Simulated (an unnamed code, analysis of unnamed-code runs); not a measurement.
# Li6Br3N (P2_1/c), nudged elastic band: V_Br hop (3.8 Å) (q = 0), part 3 of 5

Wanted: path and barrier of a jump of Br in Li6Br3N (P2_1/c) at charge 0. The case: V_Br hop (3.8 Å), in a cell of 40 host atoms with 1 Br taken out.

unnamed code; plane-wave PAW DFT, PBEsol; nudged elastic band between two relaxed defect structures.

So far: Set-up; Relaxation of the start point, charge 0; Relaxation of the end point, charge 0.

## 4. Nudged elastic band, charge 0

3 movable images are laid between the ends on a pair-potential path, which keeps atoms from colliding in the first guess. Each image feels the true force across the path and a spring force along it. The highest image is set to climb to the top of the path.

This step: plane-wave PAW DFT, PBEsol; nudged elastic band between two relaxed defect structures.

q0_M1.neb/input.yaml reads:

```yaml
crystal:
  lattice:
    - [6.16672471, 6.29991558, -0.01161901]
    - [-6.16672471, 6.29991558, 0.01161901]
    - [-6.12768378, 0.0, 8.88140991]
  atoms:
    - { symbol: Li, position: [0.36124536, 0.06900846, 0.7007036] }
    - { symbol: Li, position: [0.86717631, 0.5693263, 0.69842625] }
    - { symbol: Li, position: [0.01594914, 0.81252604, 0.95737935] }
    - { symbol: Li, position: [0.51702304, 0.31022954, 0.95874743] }
    - { symbol: Li, position: [0.47975709, 0.68877051, 0.04096603] }
    - { symbol: Li, position: [0.98572477, 0.18963693, 0.04277876] }
    - { symbol: Li, position: [0.44626878, 0.21345987, 0.47369927] }
    - { symbol: Li, position: [0.94702314, 0.73293164, 0.4667372] }
    - { symbol: Li, position: [0.05395542, 0.28507316, 0.52727995] }
    - { symbol: Li, position: [0.55337305, 0.76751214, 0.53278548] }
    - { symbol: Li, position: [0.34032369, 0.42120214, 0.08084466] }
    - { symbol: Li, position: [0.84021328, 0.92700744, 0.07777609] }
    - { symbol: Li, position: [0.31705489, 0.61653249, 0.80445789] }
    - { symbol: Li, position: [0.81346358, 0.12261108, 0.80004401] }
    - { symbol: Li, position: [0.32320961, 0.41638349, 0.56950723] }
    - { symbol: Li, position: [0.81930726, 0.91333217, 0.575335] }
    - { symbol: Li, position: [0.13881522, 0.42939226, 0.29998012] }
    - { symbol: Li, position: [0.63301759, 0.93157415, 0.30114757] }
    - { symbol: Li, position: [0.18251804, 0.88235264, 0.19533213] }
    - { symbol: Li, position: [0.68612535, 0.37971643, 0.20014207] }
    - { symbol: Li, position: [0.15937652, 0.07796752, 0.91903946] }
    - { symbol: Li, position: [0.65935406, 0.57472156, 0.92250267] }
    - { symbol: Li, position: [0.17671019, 0.08203693, 0.43123198] }
    - { symbol: Li, position: [0.68135423, 0.58750886, 0.42404085] }
    - { symbol: Br, position: [0.35636219, 0.10251411, 0.2632605] }
    - { symbol: Br, position: [0.86538337, 0.61225629, 0.2586685] }
    - { symbol: Br, position: [0.14303653, 0.39702029, 0.73676915] }
    - { symbol: Br, position: [0.63591941, 0.88835092, 0.74141391] }
    - { symbol: Br, position: [0.13396056, 0.8862355, 0.75369576] }
    - { symbol: Br, position: [0.62837265, 0.3971075, 0.74959459] }
    - { symbol: Br, position: [0.36636979, 0.61298362, 0.24767433] }
    - { symbol: Br, position: [0.87066619, 0.10489184, 0.24942318] }
    - { symbol: Br, position: [0.00078999, 0.49996917, -0.00063509] }
    - { symbol: Br, position: [0.49919131, 0.00037551, 0.00048271] }
    - { symbol: Br, position: [0.74998947, 0.25018847, 0.49987431] }
    - { symbol: "N", position: [0.25002235, 0.24921903, 0.50040175] }
    - { symbol: "N", position: [0.7502214, 0.75044127, 0.49974492] }
    - { symbol: "N", position: [-0.00109474, 0.00364067, -0.00308726] }
    - { symbol: "N", position: [0.50061278, 0.49698317, 0.00308509] }
basis:
  ecutwfc: 420
  xc_grid: 2
hamiltonian:
  xc: pbesol
kpoints:
  mp_grid: { grid: [1, 1, 1], shift: [0.25, 0.25, 0.25] }
magnetization:
  spin_polarized: true
  initial_magnetization: 1
  spin_locking: { lock_magnetization: hard }
scf:
  occupations: { method: fixed }
  max_iter: 60
output:
  forces: true
neb:
  images: 3
  f_tol: 0.05
  climbing: true
  initial_path: idpp
  max_iterations: 45
  order_check: false
  final_atoms:
    - { symbol: Li, position: [0.34930887, 0.06721197, 0.69564004] }
    - { symbol: Li, position: [0.86486843, 0.57813256, 0.69514982] }
    - { symbol: Li, position: [0.03723461, 0.80865041, 0.97301018] }
    - { symbol: Li, position: [0.51025235, 0.31171751, 0.95183602] }
    - { symbol: Li, position: [0.49735558, 0.68195934, 0.04944936] }
    - { symbol: Li, position: [0.94699106, 0.19876106, 0.02901927] }
[... 10 lines left out ...]
    - { symbol: Li, position: [0.13380975, 0.42939544, 0.29446865] }
    - { symbol: Li, position: [0.63071907, 0.93804012, 0.29298135] }
    - { symbol: Li, position: [0.16794681, 0.89230151, 0.20302154] }
    - { symbol: Li, position: [0.69469847, 0.36771844, 0.19668345] }
    - { symbol: Li, position: [0.15902679, 0.08711671, 0.93384906] }
    - { symbol: Li, position: [0.66119292, 0.57144146, 0.91872884] }
    - { symbol: Li, position: [0.15307052, 0.09172484, 0.41782582] }
    - { symbol: Li, position: [0.67009594, 0.59107511, 0.42355984] }
    - { symbol: Br, position: [0.36059603, 0.11224917, 0.25532763] }
    - { symbol: Br, position: [0.86029465, 0.61183517, 0.2558646] }
    - { symbol: Br, position: [0.13692512, 0.3895792, 0.74011786] }
    - { symbol: Br, position: [0.62739774, 0.89136622, 0.73823308] }
    - { symbol: Br, position: [0.12938419, 0.88463735, 0.75850602] }
    - { symbol: Br, position: [0.63497602, 0.3951752, 0.74863899] }
    - { symbol: Br, position: [0.35726162, 0.6230097, 0.23893575] }
    - { symbol: Br, position: [1.24474082, -0.24397745, 0.49900695] }
    - { symbol: Br, position: [-0.0015586, 0.5023771, -0.00261641] }
    - { symbol: Br, position: [0.49950482, 0.00050574, -0.00042136] }
    - { symbol: Br, position: [0.74295842, 0.25312721, 0.49357472] }
    - { symbol: "N", position: [0.24239512, 0.24948933, 0.49558537] }
    - { symbol: "N", position: [0.74840376, 0.75790867, 0.4934024] }
    - { symbol: "N", position: [-0.00880268, 0.00455175, 0.00015043] }
    - { symbol: "N", position: [0.50449402, 0.49555259, 0.00191366] }
```

The run is started by

```
$ dft run input.yaml --threads 4 --pin off --max-ram 7536MiB --backend cpu --events-out ev --progress --plain --runs-dir out
```

Numbers of over 12 decimals in the logs are rounded to 6 here.

The log of the run:

```text
[...]
Warning: neb: disabling space-group detection — the band's intermediate images generally break the endpoint symmetry, so the full k-mesh is solved, and no spatial operation symmetrises the density, except that a semilocal band can use its path's symmetry [...]
[...]
parallel-image band execution: 3 concurrent image workers
NEB image 0
Crystal: 39 atoms, lattice volume = 689.186 Å³
Basis set: ecut = 420 eV, 13477 PW (Γ), exchange–correlation on 120×120×150 points (8 copies of the dense FFT grid, shifted against one another)
Bands: 124, of which v1, the nominal top of the filled ones, is band 85 counted from 1 (84 counted from 0)
Symmetry: 1 space group operations
k-points: 1
[...]
Starting moments: Σ|m| = 1 μB on 39 of 39 sites
[...]
SCF iter   1: F=—  HF=-36559.472598 eV  |F-HF|=—  |Δ(HF+E_count)|=         —  Δρ=3.90e-2 (↑3.72e-2 ↓3.90e-2)  dr2=9.62e1  dr2_m=4.29e-2  M=1.000 μB ∫|m|=1.003 μB  β_m=0.30  ethr=3.10e-3  ⟨swp⟩=6.0  Hψ=828  notcnv=0  defer=72
[...]
SCF iter  12: F=-36527.172316 eV  HF=-36527.172316 eV  |F-HF|=4.74e-9  |Δ(HF+E_count)|=   1.03e-7  Δρ=7.02e-7 (↑6.77e-7 ↓7.02e-7)  dr2=1.49e-8  dr2_m=8.51e-11  M=1.000 μB ∫|m|=1.030 μB  ethr=5.92e-11  ⟨swp⟩=3.0  Hψ=826  notcnv=0
SCF 1 converged in 12 iterations: F = -36527.172316 eV  dr2 = 1.49e-8
[...]
NSCF: frozen V_eff on 1 k-points
NEB image 4
[...]
SCF iter   1: F=—  HF=-36559.290986 eV  |F-HF|=—  |Δ(HF+E_count)|=         —  Δρ=3.87e-2 (↑3.70e-2 ↓3.87e-2)  dr2=9.62e1  dr2_m=4.91e-2  M=1.000 μB ∫|m|=1.005 μB  β_m=0.30  ethr=3.10e-3  ⟨swp⟩=6.0  Hψ=806  notcnv=0  defer=72
[...]
SCF iter  13: F=-36527.250125 eV  HF=-36527.250125 eV  |F-HF|=1.82e-10  |Δ(HF+E_count)|=   7.54e-9  Δρ=2.32e-7 (↑2.32e-7 ↓1.99e-7)  dr2=1.51e-9  dr2_m=2.70e-11  M=1.000 μB ∫|m|=1.028 μB  ethr=6.17e-12  ⟨swp⟩=1.0  Hψ=531  notcnv=0
SCF 2 converged in 13 iterations: F = -36527.250125 eV  dr2 = 1.51e-9
[...]
NEB end point (image 0): max|allowed force component| = 6.057e-3 eV/Å (the criterion of neb.relax_end_points is 1.000e-2)
NEB end point (image 4): max|allowed force component| = 3.450e-3 eV/Å (the criterion of neb.relax_end_points is 1.000e-2)
NEB image 1
[...]
SCF iter   1: F=—  HF=-36559.069107 eV  |F-HF|=—  |Δ(HF+E_count)|=         —  Δρ=3.91e-2 (↑3.73e-2 ↓3.91e-2)  dr2=9.63e1  dr2_m=3.84e-2  M=1.000 μB ∫|m|=1.001 μB  β_m=0.30  ethr=3.10e-3  ⟨swp⟩=6.0  Hψ=834  notcnv=0  defer=66
[...]
SCF iter  12: F=-36526.622902 eV  HF=-36526.622902 eV  |F-HF|=8.65e-9  |Δ(HF+E_count)|=   6.24e-8  Δρ=8.47e-7 (↑8.47e-7 ↓8.39e-7)  dr2=2.58e-8  dr2_m=1.05e-10  M=1.000 μB ∫|m|=1.040 μB  ethr=5.92e-11  ⟨swp⟩=4.0  Hψ=639  notcnv=0
SCF 3 converged in 12 iterations: F = -36526.622902 eV  dr2 = 2.58e-8
NEB image 2
[...]
SCF iter   1: F=—  HF=-36558.640262 eV  |F-HF|=—  |Δ(HF+E_count)|=         —  Δρ=3.91e-2 (↑3.74e-2 ↓3.91e-2)  dr2=9.70e1  dr2_m=4.27e-2  M=1.000 μB ∫|m|=1.002 μB  β_m=0.30  ethr=3.10e-3  ⟨swp⟩=6.0  Hψ=824  notcnv=0  defer=72
[...]
SCF iter  14: F=-36525.973698 eV  HF=-36525.973698 eV  |F-HF|=2.59e-9  |Δ(HF+E_count)|=   2.63e-9  Δρ=3.34e-7 (↑2.91e-7 ↓3.34e-7)  dr2=3.41e-9  dr2_m=2.17e-11  M=1.000 μB ∫|m|=1.061 μB  ethr=5.06e-12  ⟨swp⟩=1.0  Hψ=541  notcnv=0
SCF 4 converged in 14 iterations: F = -36525.973698 eV  dr2 = 3.41e-9
NEB image 3
[...]
SCF iter   1: F=—  HF=-36559.205687 eV  |F-HF|=—  |Δ(HF+E_count)|=         —  Δρ=3.90e-2 (↑3.73e-2 ↓3.90e-2)  dr2=9.70e1  dr2_m=4.88e-2  M=1.000 μB ∫|m|=1.005 μB  β_m=0.30  ethr=3.10e-3  ⟨swp⟩=6.0  Hψ=808  notcnv=0  defer=70
[...]
SCF iter  13: F=-36526.656646 eV  HF=-36526.656646 eV  |F-HF|=3.20e-10  |Δ(HF+E_count)|=   1.56e-8  Δρ=2.49e-7 (↑2.36e-7 ↓2.49e-7)  dr2=2.38e-9  dr2_m=7.91e-12  M=1.000 μB ∫|m|=1.029 μB  ethr=1.72e-11  ⟨swp⟩=1.0  Hψ=533  notcnv=0
SCF 5 converged in 13 iterations: F = -36526.656646 eV  dr2 = 2.38e-9
NEB iter   1: max|band force component| = 6.370e-1 eV/Å  barrier→ = 1.1986 eV  barrier← = 1.2764 eV  Δτ_max = 0.2000 Å  (64 SCF iters)
  M     (μB):  +1.0000  +1.0000  +1.0000  +1.0000  +1.0000
  M_abs (μB):   1.0307   1.0410   1.0626   1.0300   1.0275
NEB image 1
[...]
Starting moments: Σ|m| = 1 μB on 39 of 39 sites; this step starts from the density that it was given
[...]
iter 1 solved again at ethr=2.08e-4 eV; its pass at ethr=3.10e-3 eV (dr2=3.51e-1 eV) is discarded
[...]
SCF iter  10: F=-36526.821075 eV  HF=-36526.821075 eV  |F-HF|=3.92e-9  |Δ(HF+E_count)|=   6.85e-9  Δρ=3.77e-7 (↑3.77e-7 ↓3.63e-7)  dr2=4.97e-9  dr2_m=3.60e-12  M=1.000 μB ∫|m|=1.036 μB  ethr=4.10e-12  ⟨swp⟩=1.0  Hψ=543  notcnv=0
SCF 6 converged in 10 iterations: F = -36526.821075 eV  dr2 = 4.97e-9
NEB image 2
[...]
SCF iter   9: F=-36526.271753 eV  HF=-36526.271753 eV  |F-HF|=1.31e-8  |Δ(HF+E_count)|=   1.26e-7  Δρ=9.87e-7 (↑9.71e-7 ↓9.87e-7)  dr2=4.55e-8  dr2_m=1.54e-10  M=1.000 μB ∫|m|=1.060 μB  ethr=5.92e-11  ⟨swp⟩=4.0  Hψ=663  notcnv=0
SCF 7 converged in 9 iterations: F = -36526.271753 eV  dr2 = 4.55e-8
NEB image 3
[...]
SCF iter   9: F=-36526.823477 eV  HF=-36526.823477 eV  |F-HF|=6.61e-9  |Δ(HF+E_count)|=   5.30e-8  Δρ=7.78e-7 (↑7.71e-7 ↓7.78e-7)  dr2=2.23e-8  dr2_m=1.33e-10  M=1.000 μB ∫|m|=1.028 μB  ethr=5.92e-11  ⟨swp⟩=4.0  Hψ=643  notcnv=0
SCF 8 converged in 9 iterations: F = -36526.823477 eV  dr2 = 2.23e-8
NEB iter   2: max|band force component| = 3.109e-1 eV/Å  barrier→ = 0.9006 eV  barrier← = 0.9784 eV  CI = image 2  Δτ_max = 0.1777 Å  (28 SCF iters)
  M     (μB):  +1.0000  +1.0000  +1.0000  +1.0000  +1.0000
  M_abs (μB):   1.0307   1.0370   1.0618   1.0288   1.0275
NEB image 1
[...]
SCF iter   9: F=-36526.853230 eV  HF=-36526.853230 eV  |F-HF|=1.21e-9  |Δ(HF+E_count)|=   1.67e-8  Δρ=2.46e-7 (↑2.46e-7 ↓2.14e-7)  dr2=1.73e-9  dr2_m=8.60e-11  M=1.000 μB ∫|m|=1.035 μB  ethr=1.75e-11  ⟨swp⟩=1.0  Hψ=543  notcnv=0
SCF 9 converged in 9 iterations: F = -36526.853230 eV  dr2 = 1.73e-9
NEB image 2
[...]
SCF iter  10: F=-36526.345292 eV  HF=-36526.345292 eV  |F-HF|=1.79e-8  |Δ(HF+E_count)|=   6.52e-9  Δρ=8.03e-7 (↑8.03e-7 ↓8.03e-7)  dr2=2.29e-8  dr2_m=1.25e-10  M=1.000 μB ∫|m|=1.059 μB  ethr=2.04e-11  ⟨swp⟩=2.0  Hψ=546  notcnv=0
SCF 10 converged in 10 iterations: F = -36526.345292 eV  dr2 = 2.29e-8
NEB image 3
[...]
SCF iter   7: F=-36526.469957 eV  HF=-36526.469957 eV  |F-HF|=5.93e-8  |Δ(HF+E_count)|=   4.71e-8  Δρ=1.46e-6 (↑1.46e-6 ↓1.39e-6)  dr2=7.18e-8  dr2_m=3.07e-11  M=1.000 μB ∫|m|=1.063 μB  ethr=5.44e-11  ⟨swp⟩=2.0  Hψ=661  notcnv=0
SCF 42 converged in 7 iterations: F = -36526.469957 eV  dr2 = 7.18e-8
NEB image 1
[...]
NEB image 3
[...]
NEB image 2
[...]
the band table was solved once a step of the walk had ended and its energy, with any forces and stress, was formed, with the checks that follow a solve (1423 applications of the Hamiltonian). They found nothing against the state; [...]
NEB iter  16: max|band force component| = 2.046e-2 eV/Å  barrier→ = 0.7024 eV  barrier← = 0.7802 eV  CI = image 2  Δτ_max = 0.0000 Å  (7 SCF iters)
  M     (μB):  +1.0000  +1.0000  +1.0000  +1.0000  +1.0000
  M_abs (μB):   1.0307   1.0336   1.0649   1.0283   1.0275
NEB image 0, for a test of the images' electronic states
[...]
SCF iter  11: F=-36527.172316 eV  HF=-36527.172316 eV  |F-HF|=1.07e-9  |Δ(HF+E_count)|=   2.15e-8  Δρ=2.71e-7 (↑2.52e-7 ↓2.71e-7)  dr2=1.86e-9  dr2_m=4.26e-11  M=1.000 μB ∫|m|=1.030 μB  ethr=5.03e-11  ⟨swp⟩=2.0  Hψ=545  notcnv=0
SCF 43 converged in 11 iterations: F = -36527.172316 eV  dr2 = 1.86e-9
NEB image 2, for a test of the images' electronic states
[...]
SCF iter  13: F=-36526.469957 eV  HF=-36526.469957 eV  |F-HF|=4.63e-9  |Δ(HF+E_count)|=   3.39e-9  Δρ=4.28e-7 (↑4.01e-7 ↓4.28e-7)  dr2=5.90e-9  dr2_m=9.60e-12  M=1.000 μB ∫|m|=1.063 μB  ethr=3.95e-12  ⟨swp⟩=1.0  Hψ=541  notcnv=0
SCF 44 converged in 13 iterations: F = -36526.469957 eV  dr2 = 5.90e-9
NEB image 2, for a test of the images' electronic states
[...]
SCF iter  13: F=-36526.469957 eV  HF=-36526.469957 eV  |F-HF|=1.08e-9  |Δ(HF+E_count)|=  3.57e-10  Δρ=2.42e-7 (↑2.42e-7 ↓2.38e-7)  dr2=2.01e-9  dr2_m=2.73e-11  M=1.000 μB ∫|m|=1.063 μB  ethr=5.08e-12  ⟨swp⟩=1.0  Hψ=541  notcnv=0
SCF 45 converged in 13 iterations: F = -36526.469957 eV  dr2 = 2.01e-9
NEB image 4, for a test of the images' electronic states
[...]
SCF iter  12: F=-36527.250125 eV  HF=-36527.250125 eV  |F-HF|=0.00e0  |Δ(HF+E_count)|=   2.30e-9  Δρ=1.30e-7 (↑1.19e-7 ↓1.30e-7)  dr2=4.83e-10  dr2_m=1.83e-11  M=1.000 μB ∫|m|=1.028 μB  ethr=9.23e-12  ⟨swp⟩=1.0  Hψ=537  notcnv=0
SCF 46 converged in 12 iterations: F = -36527.250125 eV  dr2 = 4.83e-10
electronic states of the nudged elastic band's images, tested at iteration 16, where its forces meet neb.f_tol (images are counted from 0 at the initial end point): SCFs from a neighbouring image's density for 0, 2, 4. [...]
SCF converged after 7 iterations
[...]
Magnetization: 1.0000 μB (85.0000 up, 84.0000 down)
Absolute magnetization: 1.0649 μB (∫|ρ↑−ρ↓|, with the PAW one-centre terms)
[...]
Per-site moments (μB) at R_I (Å): [(0.000153278, 0.795193), (0.000287361, 0.783499), (0.00107024, 0.787170), [... 36 left out ...]
Free energy (F): -36526.469957 eV
[...]
Internal energy: -36526.469957 eV  (E = F + TS)
E sigma→0 (E₀):  -36526.469957 eV
Fermi energy:    5.021673 (↑ 5.021673, ↓ 2.943229) eV
[...]
--- Forces (eV/Å), atoms counted from 1 ---
  atom   1  Li    -0.00052318    -0.00286097    -0.00239609
  atom   2  Li    -0.00460615    -0.00410577    -0.00511344
  [... 3 atoms left out ...]
  atom   6  Li    -0.00153330    -0.00113439    -0.00618921
  [... 1 atom left out ...]
  atom   8  Li     0.00090582     0.00399802     0.00192538
  [... 3 atoms left out ...]
  atom  12  Li     0.00238837     0.00131193    -0.00339459
  [... 3 atoms left out ...]
  atom  16  Li     0.00677216     0.00205693    -0.00249252
  [... 1 atom left out ...]
  atom  18  Li     0.00179337     0.00112394     0.00124039
  atom  19  Li     0.00564147     0.00179916     0.00135097
  [... 3 atoms left out ...]
  atom  23  Li     0.00210153     0.00351941    -0.00057903
  [... 1 atom left out ...]
  atom  25  Br    -0.00226857    -0.00286704     0.00174997
  [... 6 atoms left out ...]
  atom  32  Br    -0.00972824     0.00264024    -0.00877441
  [... 4 atoms left out ...]
  atom  37  N     -0.00624410    -0.00157266     0.00390134
  [... 2 atoms left out ...]
  max |Σ_I F_I| component: 2.43e-5 eV/Å
--- Band table (eV) ---
[...]
this run last wrote the band of iteration 16 to <dir>; this run last wrote the band within `neb.f_tol` of iteration 15 to <dir>
--- NEB band (5 images, 16 band iterations, 383 SCF iterations, 49 more in tests of the images' electronic states and relaxations of end points) ---
  forward barrier  = 0.702359 eV
  backward barrier = 0.780168 eV
  climbing image's point = of an order that was not read
  energies are F+E_penalty+E_count in eV, relative to image 0
  image     s (Å)  Δ vs image 0  max|band force component| (eV/Å)     M (μB)  M_abs (μB)
      0    0.0000      0.000000                                 —    +1.0000      1.0307
      1    1.4436      0.111357                          2.021e-2    +1.0000      1.0336
  *   2    2.8935      0.702359                          1.055e-2    +1.0000      1.0649
      3    4.4078      0.139584                          2.046e-2    +1.0000      1.0283
      4    5.9263     -0.077809                                 —    +1.0000      1.0275
  climbing-image geometry (image 2):
  cell:  # Å, volume = 689.1857 Å³
    - [6.16672471, 6.29991558, -0.01161901]
    - [-6.16672471, 6.29991558, 0.01161901]
    - [-6.12768378, 0.0, 8.88140991]
  atoms:
    - { symbol: Li, position: [0.352809, 0.070181, 0.690062] }
    - { symbol: Li, position: [0.871552, 0.600801, 0.710359] }
    - { symbol: Li, position: [0.029044, 0.811179, 0.958290] }
    - { symbol: Li, position: [0.512023, 0.304088, 0.963325] }
    - { symbol: Li, position: [0.503713, 0.675681, 0.058339] }
    - { symbol: Li, position: [0.949878, 0.203094, 0.010741] }
    - { symbol: Li, position: [0.449763, 0.240662, 0.468638] }
    - { symbol: Li, position: [0.919513, 0.670516, 0.466445] }
    - { symbol: Li, position: [0.050042, 0.292679, 0.516807] }
    - { symbol: Li, position: [0.570544, 0.829573, 0.531374] }
    - { symbol: Li, position: [0.342962, 0.416985, 0.088813] }
    - { symbol: Li, position: [0.846081, 0.915123, 0.078423] }
    - { symbol: Li, position: [0.322407, 0.615573, 0.816887] }
    - { symbol: Li, position: [0.804207, 0.107115, 0.792264] }
    - { symbol: Li, position: [0.328146, 0.413048, 0.586626] }
    - { symbol: Li, position: [0.859233, 0.925439, 0.516683] }
    - { symbol: Li, position: [0.144877, 0.460229, 0.303183] }
    - { symbol: Li, position: [0.610284, 0.887817, 0.291227] }
    - { symbol: Li, position: [0.171875, 0.906978, 0.187252] }
    - { symbol: Li, position: [0.686725, 0.361602, 0.208138] }
    - { symbol: Li, position: [0.149109, 0.085610, 0.905462] }
    - { symbol: Li, position: [0.667245, 0.560847, 0.937506] }
    - { symbol: Li, position: [0.180153, 0.127682, 0.399298] }
    - { symbol: Li, position: [0.643747, 0.562165, 0.482942] }
    - { symbol: Br, position: [0.374366, 0.101915, 0.272524] }
    - { symbol: Br, position: [0.849658, 0.599570, 0.243575] }
    - { symbol: Br, position: [0.142073, 0.409102, 0.729046] }
    - { symbol: Br, position: [0.623022, 0.877149, 0.756235] }
    - { symbol: Br, position: [0.135091, 0.885021, 0.750774] }
    - { symbol: Br, position: [0.637195, 0.393009, 0.755427] }
    - { symbol: Br, position: [0.365576, 0.629792, 0.245829] }
    - { symbol: Br, position: [1.020359, -0.073806, 0.346998] }
    - { symbol: Br, position: [0.010364, 0.492789, 0.007838] }
    - { symbol: Br, position: [0.499064, 0.000929, 0.000765] }
    - { symbol: Br, position: [0.753475, 0.243700, 0.503978] }
    - { symbol: N, position: [0.252875, 0.266062, 0.496495] }
    - { symbol: N, position: [0.744279, 0.745611, 0.501219] }
    - { symbol: N, position: [-0.006953, 0.007122, -0.013834] }
    - { symbol: N, position: [0.503123, 0.486883, 0.012092] }
```

It took 6.3 min on 4 threads of Arm Neoverse V2, shared host; peak memory 2.9 GiB; 19 min of CPU time.

Reading the cycles: dr2 is the Hartree energy of the density residual (eV), the measure of convergence; HF is the Harris–Foulkes estimate of the energy, which meets the free energy F at convergence.

The path, image by image:

```csv
image,path (Å),energy (eV),"Br32: x, y, z (Å)"
0,0.000,0.0000,"3.194, 6.146, 2.206"
1,1.444,0.1114,"3.466, 6.065, 2.402"
2,2.894,0.7024,"4.621, 5.963, 3.069"
3,4.408,0.1396,"5.680, 6.175, 4.031"
4,5.926,-0.0778,"6.123, 6.305, 4.415"
```

Read from the output:

- free energy: -36526.4700 eV
- total moment: 1 μB
- integral of the absolute spin density: 1.065 μB
- spin contamination: 0.004042
- barrier forward: 0.7024 eV
- barrier backward: 0.7802 eV
- end less start: -0.07781 eV
- hop length: 3.671 Å

Track of the atom that was set to move:

```csv
image,x (Å),y (Å),z (Å),nearest neighbour,distance (Å)
0,3.194,6.146,2.206,Li,2.572
1,3.466,6.065,2.402,Li,2.509
2,4.621,5.963,3.069,Li,2.394
3,5.68,6.175,4.031,Li,2.518
4,6.123,6.305,4.415,Li,2.579
```

The band met its tolerance of 0.05 eV/Å after 16 iterations, with image 2 on top (the start counts as 0). Br32, which moves farthest between the ends, has 5 Li at 2.57 to 2.81 Å nearest at the start and 5 Li at 2.39 to 2.73 Å at the top.

(Part 3 of 5 ends here.)

[Logs are printed without paths, hosts, clocks, repeated set-up lines and the standing remarks that a program may print on its own settings, such as how far it seeks lower states.]

[Hosts, paths, dates, database ids (printed as entryN), source tags and the programs' standing remarks are cut or masked in the printed files.]
